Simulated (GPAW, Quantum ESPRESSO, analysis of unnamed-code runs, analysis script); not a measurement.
**Where Li_Al puts its levels in Al2O3 (R-3c) (Quantum ESPRESSO)**

At which Fermi levels does Li_Al in Al2O3 (R-3c) change its charge? Model: a cell of 80 host atoms with 1 Al taken out and 1 Li put in.

Main program and level: Quantum ESPRESSO 7.5; Quantum ESPRESSO plane-wave DFT, PBEsol, GBRV 1.5 PBEsol potentials.

### 1. Set-up

The cell holds 80 atoms: 31 Al, 1 Li and 48 O. Cell: a = 10.292 Å, b = 10.292 Å, c = 10.292 Å, α = 55.4°, β = 55.4°, γ = 55.4°. It derives from Al2O3 (space group R-3c). Nearest the centre at fractional (0.426, 0.426, 0.426): Li2 at 0.00 Å, O49 at 1.86 Å, O20 at 1.86 Å, O26 at 1.86 Å, O25 at 1.98 Å, O18 at 1.98 Å, O47 at 1.98 Å, Al1 at 2.66 Å.

Coordinates:

```
CELL_PARAMETERS angstrom
4.77998 2.75972 8.68628
-4.77998 2.75972 8.68628
0.00000 -5.51945 8.68628
ATOMIC_POSITIONS crystal
Al 0.32395 0.32395 0.32395
Li 0.42605 0.42605 0.42605
Al 0.07395 0.07395 0.07395
Al 0.17605 0.17605 0.17605
O 0.22208 0.02792 0.37500
O 0.47208 0.12500 0.27792
O 0.02792 0.37500 0.22208
O 0.37500 0.22208 0.02792
O 0.12500 0.27792 0.47208
O 0.27792 0.47208 0.12500
Al 0.32395 0.32395 0.82395
Al 0.42605 0.42605 0.92605
Al 0.07395 0.07395 0.57395
Al 0.17605 0.17605 0.67605
O 0.22208 0.02792 0.87500
O 0.47208 0.12500 0.77792
O 0.02792 0.37500 0.72208
O 0.37500 0.22208 0.52792
O 0.12500 0.27792 0.97208
O 0.27792 0.47208 0.62500
Al 0.32395 0.82395 0.32395
Al 0.42605 0.92605 0.42605
Al 0.07395 0.57395 0.07395
Al 0.17605 0.67605 0.17605
O 0.22208 0.52792 0.37500
O 0.47208 0.62500 0.27792
O 0.02792 0.87500 0.22208
O 0.37500 0.72208 0.02792
O 0.12500 0.77792 0.47208
O 0.27792 0.97208 0.12500
Al 0.32395 0.82395 0.82395
Al 0.42605 0.92605 0.92605
Al 0.07395 0.57395 0.57395
Al 0.17605 0.67605 0.67605
O 0.22208 0.52792 0.87500
O 0.47208 0.62500 0.77792
O 0.02792 0.87500 0.72208
O 0.37500 0.72208 0.52792
O 0.12500 0.77792 0.97208
O 0.27792 0.97208 0.62500
Al 0.82395 0.32395 0.32395
Al 0.92605 0.42605 0.42605
Al 0.57395 0.07395 0.07395
Al 0.67605 0.17605 0.17605
O 0.72208 0.02792 0.37500
O 0.97208 0.12500 0.27792
O 0.52792 0.37500 0.22208
O 0.87500 0.22208 0.02792
O 0.62500 0.27792 0.47208
O 0.77792 0.47208 0.12500
Al 0.82395 0.32395 0.82395
Al 0.92605 0.42605 0.92605
Al 0.57395 0.07395 0.57395
Al 0.67605 0.17605 0.67605
O 0.72208 0.02792 0.87500
O 0.97208 0.12500 0.77792
O 0.52792 0.37500 0.72208
O 0.87500 0.22208 0.52792
O 0.62500 0.27792 0.97208
O 0.77792 0.47208 0.62500
Al 0.82395 0.82395 0.32395
Al 0.92605 0.92605 0.42605
Al 0.57395 0.57395 0.07395
Al 0.67605 0.67605 0.17605
O 0.72208 0.52792 0.37500
O 0.97208 0.62500 0.27792
O 0.52792 0.87500 0.22208
O 0.87500 0.72208 0.02792
O 0.62500 0.77792 0.47208
O 0.77792 0.97208 0.12500
Al 0.82395 0.82395 0.82395
Al 0.92605 0.92605 0.92605
Al 0.57395 0.57395 0.57395
Al 0.67605 0.67605 0.67605
O 0.72208 0.52792 0.87500
O 0.97208 0.62500 0.77792
O 0.52792 0.87500 0.72208
O 0.87500 0.72208 0.52792
O 0.62500 0.77792 0.97208
O 0.77792 0.97208 0.62500
```

Screening for the image-charge correction: ε∞ = (3.30, 3.30, 3.26) along x, y and z, ε0 = (9.71, 9.71, 11.85) along x, y and z, from a response run on this crystal (DFPT, PBEsol, ph.x of Quantum ESPRESSO) at that run's own cell.

The cell's shortest repeat is 9.6 Å.

### 2. Quantum ESPRESSO: the charge states

Each charge needs its own total energy at its own relaxed structure. The first state starts from small random displacements of the atoms near the defect, and the others from the structure of a charge already relaxed. A uniform background keeps charged cells neutral.

Method: Quantum ESPRESSO plane-wave DFT, PBEsol, GBRV 1.5 PBEsol potentials. One state in full; the table below says how the others differ.

Input file pw.in:

```
&CONTROL
  calculation = 'relax'
  prefix = 'pwscf'
  outdir = './tmp'
  pseudo_dir = './pseudo'
  tprnfor = .true.
  disk_io = 'low'
  nstep = 70
  forc_conv_thr = 0.00097
  etot_conv_thr = 0.0001
/
&SYSTEM
  ibrav = 0
  nat = 80
  ntyp = 3
  ecutwfc = 40
  ecutrho = 324
  nbnd = 197
  occupations = 'fixed'
  tot_charge = -2
  nosym = .true.
/
&ELECTRONS
  conv_thr = 8d-08
  electron_maxstep = 100
  mixing_beta = 0.5
/
&IONS
  ion_dynamics = 'bfgs'
/
ATOMIC_SPECIES
Al    26.9815 al_pbesol_v1.uspp.F.UPF
Li     6.9400 li_pbesol_v1.4.uspp.F.UPF
O     15.9990 o_pbesol_v1.2.uspp.F.UPF
CELL_PARAMETERS angstrom
   4.7799813494    2.7597235716    8.6862846280
  -4.7799813494    2.7597235716    8.6862846280
   0.0000000000   -5.5194471434    8.6862846280
ATOMIC_POSITIONS crystal
Al     0.3258529267    0.3177296770    0.3272793068
Li     0.4276470422    0.4310730923    0.4231953368
[... 15 atom lines left out ...]
O      0.3754118046    0.2193150571    0.5336038366
[... 1 atom line left out ...]
O      0.2774446949    0.4669619562    0.6303103669
[... 4 atom lines left out ...]
O      0.2181517696    0.5271152600    0.3743478243
O      0.4711278109    0.6202380801    0.2834990808
[... 6 atom lines left out ...]
Al     0.0677765839    0.5754894941    0.5775118210
[... 7 atom lines left out ...]
Al     0.8178546438    0.3246041555    0.3267294364
[... 5 atom lines left out ...]
O      0.5316474406    0.3766946610    0.2159683315
[... 1 atom line left out ...]
O      0.6256327408    0.2828783887    0.4711737038
[... 3 atom lines left out ...]
Al     0.5677213098    0.0751690006    0.5770154063
[... 9 atom lines left out ...]
Al     0.5722287070    0.5781336329    0.0762019554
[... 16 atom lines left out ...]
O      0.7779218274    0.9720781726    0.6250000000
K_POINTS crystal
1
0.25 0.25 0.25 1.0
```

Input file pp_potential.in:

```
&INPUTPP
  prefix = 'pwscf'
  outdir = './tmp'
  filplot = 'potential.dat'
  plot_num = 11
/
&PLOT
  nfile = 1
  filepp(1) = 'potential.dat'
  iflag = 3
  output_format = 6
  fileout = 'potential.cube'
/
```

Started as:

```bash
$ OMP_NUM_THREADS=1 mpirun -n 4 pw.x -in pw.in > pw.out
$ OMP_NUM_THREADS=1 mpirun -n 4 pp.x -in pp_potential.in > pp_potential.out
```

The program printed:

```text
[shortened: banners, details of potentials and solvers, and blank lines are left out]
     one sub-group per band group will be used
     scalapack distributed-memory algorithm (size of sub-group:  2*  2 procs)
     bravais-lattice index     =            0
     lattice parameter (alat)  =      19.4482  a.u.
     unit-cell volume          =    4639.5269 (a.u.)^3
     number of atoms/cell      =           80
     number of atomic types    =            3
     number of electrons       =       386.00
     number of Kohn-Sham states=          197
     kinetic-energy cutoff     =      40.0000  Ry
     charge density cutoff     =     324.0000  Ry
     scf convergence threshold =      8.0E-08
     mixing beta               =       0.5000
     number of iterations used =            8  plain     mixing
     energy convergence thresh.=      1.0E-04
     force convergence thresh. =      9.7E-04
     Exchange-correlation= SLA  PW   PSX  PSC
                           (   1   4  10   8   0   0   0)
     nstep                     =           70
     crystal axes: (cart. coord. in units of alat)
               a(1) = (   0.464457   0.268155   0.844022 )
               a(2) = (  -0.464457   0.268155   0.844022 )
               a(3) = (   0.000000  -0.536309   0.844022 )
     PseudoPot. # 1 for Al read from file:
     al_pbesol_v1.uspp.F.UPF
     Pseudo is Ultrasoft + core correction, Zval =  3.0
[...]
PseudoPot. # 2 for Li read from file:
     li_pbesol_v1.4.uspp.F.UPF
     Pseudo is Ultrasoft, Zval =  3.0
     PseudoPot. # 3 for O  read from file:
     o_pbesol_v1.2.uspp.F.UPF
     Pseudo is Ultrasoft + core correction, Zval =  6.0
[...]
Total force =     0.005918     Total SCF correction =     0.000044
[...]
number of scf cycles    =  11
     number of bfgs steps    =  10
     energy             old  =   -1777.3229705794 Ry
     energy             new  =   -1777.3230605607 Ry
     CASE: energy            _new < energy            _old
     new trust radius        =       0.0111423130 bohr
[...]
ATOMIC_POSITIONS (crystal)
Al               0.3287455399        0.3296725283        0.3297623465
[...]
Self-consistent Calculation
     iteration #  1     ecut=    40.00 Ry     beta= 0.50
     total energy              =   -1777.32310375 Ry
     estimated scf accuracy    <       0.00001499 Ry
     iteration #  2     ecut=    40.00 Ry     beta= 0.50
[...]
total energy              =   -1777.32310590 Ry
     estimated scf accuracy    <          2.2E-09 Ry
     iteration #  6     ecut=    40.00 Ry     beta= 0.50
[...]
k = 0.0000 0.0000 0.2962 ( 19818 PWs)   bands (ev):
   -33.2987 -11.7843 -11.2564 -10.8458 -10.8315 -10.8217 -10.7209 -10.7198
[...]
highest occupied, lowest unoccupied level (ev):     7.6477   13.6365
!    total energy              =   -1777.32310590 Ry
     estimated scf accuracy    <          7.8E-11 Ry
[...]
convergence has been achieved in   6 iterations
     Forces acting on atoms (cartesian axes, Ry/au):
     atom    1 type  1   force =     0.00029577   -0.00019205    0.00058134
[...]
Total force =     0.004162     Total SCF correction =     0.000018
[...]
bfgs converged in  12 scf cycles and  11 bfgs steps
[...]
End of BFGS Geometry Optimization
     Final energy             =   -1777.3231058965 Ry
[...]
ATOMIC_POSITIONS (crystal)
Al               0.3287455399        0.3296725283        0.3297623465
[...]
JOB DONE.
```

Wall time 10 min (4 MPI ranks of Arm Neoverse V2, shared host); peak memory 2.4 GiB; 40 min of CPU time.

The runs, on 4 MPI ranks of Arm Neoverse V2, shared host:

| charge | moment held (μB) | k-points | occupations | outcome | force calls | largest force component (eV/Å) | time |
| --- | --- | --- | --- | --- | --- | --- | --- |
| −2 | no spin | one point at (¼, ¼, ¼) | fixed | converged | 12 | 0.024 | 10 min |
| 0 | no spin | one point at (¼, ¼, ¼) | fixed | converged | 11 | 0.020 | 19 min |
| −1 | 1 | one point at (¼, ¼, ¼) | fixed | converged | 10 | 0.021 | 23 min |
| 0 | 2 | one point at (¼, ¼, ¼) | fixed | converged | 9 | 0.019 | 23 min |

### 3. Corrections and levels

A charged cell interacts with its periodic copies and the background. The energy of a point charge, screened by the host's static dielectric constant, removes the leading part. The potential at far atoms (Gaussian weight of 0.7 Å), less the host's and less the model's, gives a shift, which enters times the charge.

The host is the defect-free supercell at the same k-points; band edges come from the unit cell, dense mesh. Chemical potentials: Al (fcc), Li (bcc) and O (O2 molecule), in the same program.

Quantum ESPRESSO, by state, in eV:

| charge | moment (μB) | energy over the host, electrons at the valence top | point-charge term | shift at far sites | its spread | correction |
| --- | --- | --- | --- | --- | --- | --- |
| −2 | 0 | -97.532 | 0.908 | -0.138 | 0.043 | 1.185 |
| 0 | 0 | -97.588 | 0.000 | -0.248 | 0.025 | 0.000 |
| −1 | 1 | -97.679 | 0.227 | -0.186 | 0.022 | 0.413 |
| 0 | 2 | -97.693 | 0.000 | -0.244 | 0.031 | 0.000 |

Potentials at atomic sites for charge −2, some of the atoms:

| atom | distance from the model charge, at the starting site (Å) | potential less the host's (eV) | point-charge model (eV) |
| --- | --- | --- | --- |
| O49 | 1.970 | 0.753 | 0.514 |
| O25 | 2.077 | 0.679 | 0.477 |
| Al41 | 3.200 | -0.113 | 0.042 |
| O29 | 3.244 | -0.137 | 0.020 |
| Al54 | 3.493 | -0.168 | -0.016 |
| O45 | 3.582 | -0.194 | -0.035 |
| O10 | 3.881 | 0.023 | -0.043 |
| O58 | 4.369 | -0.231 | -0.111 |
| O19 | 4.412 | -0.243 | -0.118 |
| O15 | 4.458 | -0.253 | -0.129 |
| Al52 | 4.775 | -0.239 | -0.114 |
| O8 | 5.077 | -0.254 | -0.141 |
| O55 | 5.258 | -0.234 | -0.181 |
| O56 | 5.390 | -0.310 | -0.184 |
| Al31 | 5.466 | -0.351 | -0.158 |
| Al71 | 5.766 | -0.244 | -0.175 |

Levels between the charges obtained, the lowest state of each, in eV from the valence top:

| level | corrected | uncorrected |
| --- | --- | --- |
| (0/−1) | 0.427 | 0.014 |
| (−1/−2) | 0.919 | 0.147 |

Limit set by the element alone; other compounds of these elements are not counted. Chemical potentials from the elements' reference states: Al 0.00 eV, O -5.17 eV, Li 0.00 eV. Formation energy by charge state (Al-rich; gap 5.99 eV):

| charge | at valence top (eV) | at conduction bottom (eV) | correction included (eV) |
| --- | --- | --- | --- |
| 0 | 7.14 | 7.14 | 0.00 |
| −1 | 7.57 | 1.58 | 0.41 |
| −2 | 8.49 | -3.49 | 1.19 |

Fermi level (eV), lowest formation energy (eV) and a bar from the least value:
```
     0.00       7.14 ##############################
     0.54       7.03 ##############################
     1.09       6.31 ############################
     1.63       5.23 #########################
     2.18       4.14 ######################
     2.72       3.05 ##################
     3.27       1.95 ###############
     3.81       0.87 ############
     4.36      -0.22 #########
     4.90      -1.31 ######
     5.44      -2.40 ###
     5.99      -3.49
```

Limit set by the element alone; other compounds of these elements are not counted. Chemical potentials from the elements' reference states: O 0.00 eV, Al -7.75 eV, Li 0.00 eV. Formation energies (O-rich), with the Fermi level at the valence top and at the conduction bottom (gap 5.99 eV):

| charge | at valence top (eV) | at conduction bottom (eV) | correction included (eV) |
| --- | --- | --- | --- |
| 0 | -0.61 | -0.61 | 0.00 |
| −1 | -0.18 | -6.17 | 0.41 |
| −2 | 0.74 | -11.24 | 1.19 |

Fermi level (eV), lowest formation energy (eV) and a bar from the least value:
```
     0.00      -0.61 ##############################
     0.54      -0.73 ##############################
     1.09      -1.44 ############################
     1.63      -2.53 #########################
     2.18      -3.61 ######################
     2.72      -4.70 ##################
     3.27      -5.80 ###############
     3.81      -6.89 ############
     4.36      -7.98 #########
     4.90      -9.06 ######
     5.44     -10.15 ###
     5.99     -11.24
```

### 4. What came out

```yaml
gap_of_the_host: 5.99 eV
level_0_minus_1: 0.43 eV above the valence top
level_minus_1_minus_2: 0.92 eV above the valence top
formation_energy_at_charge_0_fermi_level_at_the_valence_top_the_exchanged_atoms_from_their_elements: 7.14 eV
formation_energy_at_charge_minus_1_fermi_level_at_the_valence_top_the_exchanged_atoms_from_their_elements: 7.57 eV
formation_energy_at_charge_minus_2_fermi_level_at_the_valence_top_the_exchanged_atoms_from_their_elements: 8.49 eV
```

**Reading.** With Quantum ESPRESSO, Li_Al has (0/−1) at 0.43 and (−1/−2) at 0.92 eV above the valence top, in a gap of 5.99 eV (charges −2 to 0 were run). The largest correction, 1.185 eV at charge −2, is 0.908 eV from the point charge and 0.277 eV from the shift. Under Al-rich conditions the lowest formation energy of the charges run is negative for Fermi levels from 4.25 to 5.99 eV. Under O-rich conditions the lowest formation energy of the charges run is negative for Fermi levels from 0.00 to 5.99 eV. The foreign element is taken from its own standard phase; compounds that it forms with the host's elements would lower its chemical potential, for oxides and fluorides by several eV, and raise these energies as much. Where the chemical potentials rest on the O2 molecule, as in the limit rich in that element, it is taken at 0 K, with no correction of the binding and no zero-point energy. Limits: one k-point off the zone centre stands for the whole zone; PBEsol makes the gap too small and tends to spread out bound carriers.

[Logs are printed without paths, hosts, clocks, repeated set-up lines and the standing remarks that a program may print on its own settings, such as how far it seeks lower states.]

[Hosts, paths, dates, database ids (printed as entryN), source tags and the programs' standing remarks are cut or masked in the printed files.]

[Where a table of states has a column of steps, it counts the stored structures, which are thinned; the runs took as many ionic steps or more.]

[For some hosts the program warned that the k-mesh of the response run may be too coarse for force constants and the static dielectric constant; such warnings are not shown here.]
